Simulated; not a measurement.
# TaC (Fm-3m): energy less the reference against strain, fitted and tested on a withheld row

The database entry behind the starting cell differs from later determinations by our own check (0.1 to 0.3 % short, probably kX units), so it need not match the best structure at ambient conditions.

System: TaC (Fm-3m), 1 C and 1 Ta in the cell. From the study “TaC (Fm-3m): modes against biaxial strain in the (111) plane”.

Method: DFT LDA, scalar-relativistic, plane waves, PAW; PAW set soft_1. Settings shared by all rows: cutoff 420 eV, 16×16×16 k-mesh. Spin-orbit coupling is left out, which can matter for the heavy elements here. The runs are without spin polarisation, although the cell has an odd electron count. The PAW files were made for PBE; the program adapts parts of them to the functional of the run, but their partial waves stay those of PBE, an approximation that was not tested in this session. Only the zone centre was solved, so an instability at another wavevector cannot show here.

Stress is positive in compression; energies are extrapolated to zero smearing, and E0 is that at rest; the edges not held and the atoms are relaxed in each cell; all runs use 16×16×16 k points and Methfessel-Paxton smearing of 0.2 eV.

Computed values, one withheld:

```
strain (%)  energy less the reference (meV/atom)
        -4                                 80.89
        -3                                 44.97
        -2                                 19.69
        -1                                  4.83
         0                                  0.00
         1                                  4.56
         2                                     ?
         3                                 39.27
         4                                 68.08
```

Q: Fit the rows given and predict the energy less the reference at strain = 2 %.

**Law.** Counted from rest, the energy starts with the square of the strain, and a cubic term holds the first anharmonic part. In symbols, E = c2 x² + c3 x³, x in %, with energy less the reference in meV/atom.

**Fit.** Least squares on 7 rows gives c2 = 4.6627 and c3 = -0.1011.

```
strain (%)  computed     fit  computed − fit
        -4     80.89  81.074          -0.184
        -3     44.97  44.694           0.276
        -2     19.69  19.460           0.230
        -1      4.83   4.764           0.066
         1      4.56   4.562          -0.002
         3     39.27  39.235           0.035
         4     68.08  68.133          -0.053
```

The cubic term is negative, so stretching costs less than compression of the same size.

**Prediction.** At strain = 2 % the law predicts 17.842 meV/atom. The computed value is 17.86 meV/atom, 0.018 above the prediction. The row lies between fitted rows, so this is an interpolation. The miss is smaller than the rms residual of the fit, 0.156.

Measured cost of this study's runs, whether or not they are used above (LDA, TaC, 2 atoms, k-mesh 16×16×16, cutoff 420 eV), all on 4 threads of Intel Xeon at 2.70GHz, shared host:

| run | runs | wall time |
| --- | --- | --- |
| cell relaxation | 10 | 3.5 to 17 s each |
| DFPT phonons | 9 | 10 to 30 s each |

[Logs are printed without paths, hosts, clocks, repeated set-up lines and the standing remarks that a program may print on its own settings, such as how far it seeks lower states.]

[Hosts, paths, dates, database ids (printed as entryN), source tags and the programs' standing remarks are cut or masked in the printed files.]
